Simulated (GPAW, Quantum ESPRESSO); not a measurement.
# C K-edge XANES of YNiC2 (Amm2), part 2 of 2

Aim: the C K edge of YNiC2 (Amm2) by two routes, a Lanczos recursion (XSpectra) and a sum over empty bands (GPAW), to see which features are robust.

Quantum ESPRESSO 7.5 and GPAW 26.7.0; core-hole supercells, plane-wave PAW LDA.

So far. Step 8 (Spectrum with XCH, C atom 3 (Quantum ESPRESSO)): The total-energy difference is 286.74 eV. One term is added: -6.67 eV, since the hole is spin-paired here and a spin-polarised one costs that much less in the free atom (computed apart). The photon energy is then 280.07 eV. The functional leaves an error in such absolute values: in the free atom LDA prices this hole 2.9 eV below PBE (computed apart), and PBE is itself good to a few eV.

## 12. Spectrum with XCH, C atom 3 (GPAW)

The holes are 5.8 Å apart. The excited electron is kept in the cell, where it fills the lowest empty states and screens the hole. After the field has converged, empty bands are computed with the density fixed and the dipole matrix elements are summed.

xas.py

```python
import numpy as np
from ase import Atoms
from ase.parallel import parprint, paropen
from gpaw import GPAW, PW, FermiDirac, Mixer, MixerDif, setup_paths
from gpaw.test import gen
setup_paths.insert(0, '.')
gen('C', name='fch1s', xcname='LDA', corehole=(1, 0, 1), write_xml=True)
from gpaw.mpi import world
world.barrier()

atoms = Atoms('Y4Ni4C8',
    cell=[[-3.61051776, 4.48559162, 0],
     [3.61051776, 4.48559162, 0],
     [0, 0, -5.98246932]],
    scaled_positions=[[0, 0, 0.99686353],
     [0.25, 0.25, 0.49686353],
     [0.5, 0.5, 0.99686353],
     [0.75, 0.75, 0.49686353],
     [0.75, 0.25, 0.38656791],
     [0, 0.5, 0.88656791],
     [0.25, 0.75, 0.38656791],
     [0.5, 0, 0.88656791],
     [0.67368767, 0.17368767, 0.69678428],
     [0.92368767, 0.42368767, 0.19678428],
     [0.17368767, 0.67368767, 0.69678428],
     [0.42368767, 0.92368767, 0.19678428],
     [0.82631233, 0.32631233, 0.69678428],
     [0.07631233, 0.57631233, 0.19678428],
     [0.32631233, 0.82631233, 0.69678428],
     [0.57631233, 0.07631233, 0.19678428]],
    magmoms=[0.0, 0.0, 0.0, 0.0, 2.0, 2.0, 2.0, 2.0, 0.0, 0.0, 0.0, 0.0, 0.0, 0.0, 0.0, 0.0],
    pbc=True)
atoms.calc = calc = GPAW(legacy_gpaw=True, mode=PW(500, force_complex_dtype=True), xc='LDA', setups={8: 'fch1s'},
    kpts={'size': (3, 3, 3), 'gamma': True}, occupations=FermiDirac(0.1),
    charge=-1, mixer=MixerDif(0.05, 8, 50), maxiter=150,
    convergence={'density': 0.0001, 'eigenstates': 1e-6}, txt='scf.txt')
energy = atoms.get_potential_energy() + calc.get_reference_energy()
ef = calc.get_fermi_level()
out = dict(energy=energy, fermi=ef, forces=atoms.get_forces().tolist(), magmoms=atoms.get_magnetic_moments().tolist())
parprint(f'all-electron energy {energy:.4f} eV, Fermi level {ef:.4f} eV')
ev = np.array([[calc.get_eigenvalues(k, s) for k in range(len(calc.get_ibz_k_points()))] for s in range(calc.get_number_of_spins())])
out['homo'], out['lumo'], out['counts'] = ev[ev < ef].max(), ev[ev > ef].min(), sorted(set((ev < ef).sum((0, 2)).tolist()))
out['filled'] = (ev[:, 0] < ef).sum(1).tolist()

from ase.units import Ha
from gpaw.xas import dipole_matrix_elements
nb = int(calc.get_number_of_electrons() / 2) + 158
top, nb = nb, nb + 8 + nb // 12
nscf = calc.fixed_density(kpts={'size': (4, 4, 4), 'gamma': True}, nbands=nb,
    convergence={'bands': top, 'eigenstates': 5e-3}, maxiter=60, txt='nscf.txt')
cell = atoms.cell.array
ops = [cell.T @ U.T @ np.linalg.inv(cell.T) for U in nscf.wfs.kd.symmetry.op_scc]
E = np.arange(-6, 34, 0.1)
fwhm = np.interp(E, [4, 25], [0.9, 3.5])
Y, X, zero, highest = 0, 0, 1e9, 1e9
for spin in range(nscf.get_number_of_spins()):
    wfs = nscf.wfs
    mine = wfs.bd.get_slice()  # this rank's bands
    A = dipole_matrix_elements(wfs.setups[8])
    eps = np.zeros((wfs.kd.nibzkpts, nb))
    d = np.zeros((3, A.shape[1], wfs.kd.nibzkpts, nb), complex)
    for kpt in wfs.kpt_u:
        if kpt.s == spin and 8 in kpt.P_ani:
            eps[kpt.k, mine] = kpt.eps_n * Ha
            d[:, :, kpt.k, mine] = (kpt.weight * wfs.nspins / 2) ** 0.5 * np.inner(A, kpt.P_ani[8])
    world.sum(eps)
    world.sum(d)
    T = np.einsum('amkn,bmkn->abkn', d, d.conj()).real
    T = sum(np.einsum('ai,ijkn,bj->abkn', R, T, R) for R in ops) / len(ops)
    empty = eps > ef
    zero, highest = min(zero, eps[empty].min()), min(highest, eps[:, top - 1].min())
    lines = [(eps, T, empty)] if spin == 0 else lines + [(eps, T, empty)]
for eps, T, empty in lines:
    f = np.einsum('aakn->akn', T).reshape(3, -1)
    x = eps.ravel() - zero
    w = np.interp(x, E, fwhm) / 2.35482
    g = np.exp(-0.5 * ((E[:, None] - x) / w) ** 2) / (w * (2 * np.pi) ** 0.5)
    Y = Y + (f * empty.ravel()) @ g.T
    X = X + (f * ~empty.ravel()) @ g.T
out.update(E=E.round(2).tolist(), xas=Y.tolist(), xes=X.tolist(), zero=zero, valid=highest - zero, nk=len(eps), nb=nb)
for i in range(0, len(E), 10):
    parprint(f'{E[i]:7.2f}', *(f'{v:10.3e}' for v in Y[:, i]))
import json
with paropen('out.json', 'w') as f:
    json.dump(out, f)
```

Launch:

```sh
> OMP_NUM_THREADS=1 mpirun -n 4 gpaw python xas.py
```

The C K spectrum, C atom 3, excited-electron core hole (neutral cell) (energy from the lowest empty level; intensity scaled to a mean of 1 over the first 20 eV; polarised curves are means over the symmetry-equivalent atoms):

```
E (eV)  isotropic  ε ∥ x  ε ∥ y  ε ∥ z
  -2.0       0.00   0.00   0.00   0.00
  -1.4       0.00   0.00   0.00   0.00
  -0.8       0.02   0.03   0.00   0.02
  -0.2       0.32   0.49   0.05   0.40
   0.4       1.10   1.85   0.15   1.28
   1.0       1.71   2.66   0.36   2.10
   1.6       1.58   1.63   0.61   2.50
   2.2       1.02   0.71   0.48   1.88
   2.8       0.97   0.66   0.28   1.99
   3.4       1.00   1.08   0.37   1.55
   4.0       1.22   1.77   0.60   1.29
   4.6       1.53   2.24   0.82   1.52
   5.2       1.72   2.53   0.94   1.67
   5.8       1.40   2.01   0.80   1.38
   6.4       0.84   1.08   0.45   0.98
   7.0       0.48   0.52   0.29   0.64
   7.6       0.47   0.37   0.50   0.54
   8.2       0.75   0.53   0.93   0.78
   8.8       1.00   0.71   1.21   1.08
   9.4       1.11   0.77   1.31   1.24
  10.0       1.09   0.70   1.40   1.16
  10.6       1.08   0.65   1.64   0.94
  11.2       1.12   0.66   1.93   0.76
  11.8       1.10   0.62   1.99   0.68
  12.4       1.01   0.49   1.90   0.64
  13.0       0.93   0.37   1.81   0.62
  13.6       0.87   0.33   1.68   0.59
  14.2       0.81   0.35   1.49   0.59
  14.8       0.78   0.38   1.32   0.64
  15.4       0.78   0.39   1.25   0.71
  16.0       0.79   0.39   1.23   0.75
  16.6       0.79   0.40   1.21   0.75
  17.2       0.79   0.45   1.19   0.72
  17.8       0.80   0.55   1.16   0.69
  18.4       0.81   0.67   1.13   0.64
  19.0       0.83   0.77   1.10   0.60
  19.6       0.82   0.84   1.06   0.57
  20.2       0.80   0.85   0.99   0.54
  20.8       0.75   0.83   0.91   0.52
  21.4       0.71   0.80   0.82   0.51
  22.0       0.68   0.79   0.74   0.50
  22.6       0.66   0.80   0.66   0.50
  23.2       0.64   0.83   0.60   0.51
  23.8       0.63   0.84   0.55   0.51
  24.4       0.62   0.83   0.51   0.51
  25.0       0.60   0.79   0.49   0.52
  25.6       0.58   0.73   0.47   0.53
  26.2       0.56   0.66   0.45   0.56
  26.8       0.54   0.60   0.44   0.58
  27.4       0.52   0.54   0.42   0.60
  28.0       0.51   0.50   0.42   0.61
  28.6       0.50   0.48   0.42   0.62
  29.2       0.50   0.46   0.43   0.61
  29.8       0.51   0.46   0.46   0.61
  30.4       0.53   0.46   0.51   0.61
  31.0       0.55   0.47   0.58   0.61
  31.6       0.57   0.47   0.65   0.60
```

Main maxima below 24 eV (height): 1.2 eV (1.76), 5.2 eV (1.72), 9.5 eV (1.11), 11.4 eV (1.12) and 19.2 eV (0.83). 

The total-energy difference is 279.91 eV.

## 13. The two programs side by side

The line shapes differ (Lorentzian half width 0.4 eV up to 4 eV, rising linearly to 1.75 eV at 25 eV (not a setting of the program: the run's 0.4 eV curve was folded afterwards with a further Lorentzian above 4 eV), against Gaussian full width 0.9 eV up to 4 eV, rising linearly to 3.5 eV at 25 eV), so both get a further Gaussian of 1.5 eV full width before they are compared; the Lorentzian tails remain.

```
E (eV)  XSpectra  GPAW
 -2.00      0.10  0.00
 -1.25      0.19  0.05
 -0.50      0.45  0.31
  0.25      0.91  0.88
  1.00      1.30  1.38
  1.75      1.32  1.35
  2.50      1.18  1.10
  3.25      1.18  1.07
  4.00      1.32  1.26
  4.75      1.45  1.48
  5.50      1.36  1.42
  6.25      1.06  1.01
  7.00      0.81  0.65
  7.75      0.78  0.63
  8.50      0.90  0.85
  9.25      1.01  1.03
 10.00      1.05  1.08
 10.75      1.05  1.09
 11.50      1.04  1.09
 12.25      0.99  1.03
 13.00      0.93  0.94
 13.75      0.87  0.86
 14.50      0.82  0.81
 15.25      0.80  0.79
 16.00      0.79  0.79
 16.75      0.77  0.79
 17.50      0.76  0.80
 18.25      0.76  0.81
 19.00      0.75  0.82
 19.75      0.74  0.81
 20.50      0.70  0.77
 21.25      0.66  0.72
 22.00      0.63  0.68
 22.75      0.60  0.66
 23.50      0.59  0.64
 24.25      0.57  0.62
 25.00      0.54  0.60
 25.75      0.52  0.57
 26.50      0.50  0.55
 27.25      0.49  0.53
 28.00      0.47  0.51
 28.75      0.46  0.51
 29.50      0.46  0.51
 30.25      0.46  0.53
 31.00      0.47  0.55
 31.75      0.47  0.57
```

```
                                                                          XSpectra        GPAW
                                                k mesh of the spectrum       5×5×5       4×4×4
                                                           cutoff (eV)         585         500
highest intensity below 16 eV after the common broadening, eV (height)  4.8 (1.45)  5.0 (1.50)
                                    zero, corrected photon energy (eV)       280.1       279.9
                                    core time, hole field and spectrum      72 min           -
```

## 14. What the core hole does

XSpectra's curves. Both curves are counted from their own zero, so only the shift of weight within the empty states shows.

```
E (eV)  no hole   XCH
  -2.0     0.06  0.08
  -1.0     0.10  0.16
   0.0     0.37  0.67
   1.0     0.80  1.48
   2.0     1.16  1.17
   3.0     0.88  1.05
   4.0     0.96  1.20
   5.0     1.24  1.57
   6.0     1.81  1.18
   7.0     1.27  0.62
   8.0     0.67  0.72
   9.0     0.93  1.05
  10.0     1.13  1.05
  11.0     1.01  1.11
  12.0     1.05  1.11
  13.0     0.88  0.98
  14.0     0.85  0.84
  15.0     0.85  0.81
  16.0     0.95  0.82
  17.0     0.85  0.81
  18.0     0.98  0.75
  19.0     1.00  0.84
  20.0     1.07  0.86
  21.0     0.97  0.71
  22.0     0.97  0.61
  23.0     0.87  0.64
  24.0     0.80  0.68
  25.0     0.82  0.56
  26.0     0.78  0.54
  27.0     0.70  0.52
  28.0     0.67  0.47
  29.0     0.56  0.41
  30.0     0.55  0.47
  31.0     0.60  0.47
  32.0     0.60  0.55
```

With each curve scaled to its own mean, the area from −2 to 6 eV with the hole is 8.0 against 6.4, and the centre of weight from −1 to 20 eV moves by -0.7 eV: the hole pulls the absorber's empty states down.

## 15. Outcome

```yaml
absorber_and_edge: C K, atom 3 of the ground-state input (counted from 1)
surroundings: 1 C at 1.37 Å, 1 Ni at 1.93 Å and 1 Ni at 1.98 Å (distorted trigonal planar, site symmetry m)
highest_intensity_below_16_ev_xspectra_narrow_line: 5.2 eV above the zero, height 1.60
photon_energy_of_the_zero_with_the_added_terms: 280.1 eV (raw 286.7 eV; LDA puts this hole about 3 eV below PBE, itself good to a few eV)
```

In words: The two programs agree closely: 8 % r.m.s. remains over the first 14 eV after a relative shift of 0.0 eV, and their photon-energy zeros differ by 0.2 eV. In XSpectra the C K edge of atom 3, with 1 C at 1.37 Å, 1 Ni at 1.93 Å and 1 Ni at 1.98 Å (distorted trigonal planar, site symmetry m), has its highest intensity of the first 16 eV at 5.2 eV above the zero, near 285 eV in photon energy (LDA puts this hole about 3 eV below PBE, itself good to a few eV), 1.6 times the mean level of the first 20 eV (Lorentzian half width 0.4 eV). In XSpectra: With each curve scaled to its own mean, the area from −2 to 6 eV with the hole is 8.0 against 6.4, and the centre of weight from −1 to 20 eV moves by -0.7 eV: the hole pulls the absorber's empty states down. In XSpectra, at the C K edge of atom 3 polarisation matters most near 0.8 eV, where the curves differ by 1.9 on this scale. 3 further runs of this session are left out of this account as redundant. The starting moments shrank to 0.00 μB or less, so this is hardly a magnetic state. The holes are only 5.8 Å apart, so the shape is probably not converged with cell size; no larger cell was run here. The structure is a computed Materials Project entry and may be a hypothetical form.

[Logs are printed without paths, hosts, clocks, repeated set-up lines and the standing remarks that a program may print on its own settings, such as how far it seeks lower states.]

[Hosts, paths, dates, database ids (printed as entryN), source tags and the programs' standing remarks are cut or masked in the printed files.]

[Lists of maxima count a maximum above −3 eV only where it reaches 4 % of the highest in the window and stands out from its surroundings by 2 % of it (1.5 % where it reaches 55 %); shoulders and weaker maxima are passed over, and of the rest the first, up to two pre-edge ones and the few strongest are named.]
